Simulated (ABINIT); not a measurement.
Planning a run of ABINIT 10.8.3 on RbCl (Pm-3m). The input:

```
acell 3*1.0 Angstrom
rprim 
  3.935970510000 0.000000000000 0.000000000000
  0.000000000000 3.935970510000 0.000000000000
  0.000000000000 0.000000000000 3.935970510000
ntypat 2
znucl 37 17
natom 2
typat 1 2
xred 
  0.000000000000 0.000000000000 0.000000000000
  0.500000000000 0.500000000000 0.500000000000
pp_dirpath "pseudos"
pseudos "Rb.upf, Cl.upf"
ecut 24
iscf -2
irdden 1
kptopt 0
nkpt 50
kpt 
  0.00000000 0.00000000 0.00000000
  0.00000000 0.06250000 0.00000000
  0.00000000 0.12500000 0.00000000
  0.00000000 0.18750000 0.00000000
  0.00000000 0.25000000 0.00000000
  0.00000000 0.31250000 0.00000000
  0.00000000 0.37500000 0.00000000
  0.00000000 0.43750000 0.00000000
  0.00000000 0.50000000 0.00000000
  0.06250000 0.50000000 0.00000000
  0.12500000 0.50000000 0.00000000
  0.18750000 0.50000000 0.00000000
  0.25000000 0.50000000 0.00000000
  0.31250000 0.50000000 0.00000000
  0.37500000 0.50000000 0.00000000
  0.43750000 0.50000000 0.00000000
  0.50000000 0.50000000 0.00000000
  0.43750000 0.43750000 0.00000000
  0.37500000 0.37500000 0.00000000
  0.31250000 0.31250000 0.00000000
  0.25000000 0.25000000 0.00000000
  0.18750000 0.18750000 0.00000000
  0.12500000 0.12500000 0.00000000
  0.06250000 0.06250000 0.00000000
  0.00000000 0.00000000 0.00000000
  0.06250000 0.06250000 0.06250000
  0.12500000 0.12500000 0.12500000
  0.18750000 0.18750000 0.18750000
  0.25000000 0.25000000 0.25000000
  0.31250000 0.31250000 0.31250000
  0.37500000 0.37500000 0.37500000
  0.43750000 0.43750000 0.43750000
  0.50000000 0.50000000 0.50000000
  0.43750000 0.50000000 0.43750000
  0.37500000 0.50000000 0.37500000
  0.31250000 0.50000000 0.31250000
  0.25000000 0.50000000 0.25000000
  0.18750000 0.50000000 0.18750000
  0.12500000 0.50000000 0.12500000
  0.06250000 0.50000000 0.06250000
  0.00000000 0.50000000 0.00000000
  0.50000000 0.50000000 0.50000000
  0.50000000 0.50000000 0.43750000
  0.50000000 0.50000000 0.37500000
  0.50000000 0.50000000 0.31250000
  0.50000000 0.50000000 0.25000000
  0.50000000 0.50000000 0.18750000
  0.50000000 0.50000000 0.12500000
  0.50000000 0.50000000 0.06250000
  0.50000000 0.50000000 0.00000000
istwfk *1
nband 15
nbdbuf 2
tolwfr 1e-08
nstep 40
prtwf 0
prtvol 0
indata_prefix "in"
outdata_prefix "out"
tmpdata_prefix "tmp"
```

```sh
OMP_NUM_THREADS=1 mpirun -n 4 abinit run.abi > log
```

Estimate wall time and host memory on 4 MPI ranks of AMD EPYC 7571, shared host.

It took 25 s; on shared hardware allow 13 s to 51 s. Peak host memory was 0.29 GiB.

[Paths, hosts, dates, memory and timing lines, banners, echoed tables and standing remarks are left out of the program output.]

[Logs are printed without paths, hosts, clocks, repeated set-up lines and the standing remarks that a program may print on its own settings, such as how far it seeks lower states.]

[Runs of the session that timed out or met a known fault of the program may be left out.]

[Hosts, paths, dates, database ids (printed as entryN), source tags and the programs' standing remarks are cut or masked in the printed files.]

[G0W0 gaps are taken among the corrected bands and points alone; a level outside them can change the order at an edge.]

[Where the unnamed code stands beside ABINIT at settings called matched, ABINIT's density can come from a denser mesh and the files from another edition; pairs whose starting gaps differed by over 0.03 eV were left out, so agreement reads better than it is.]
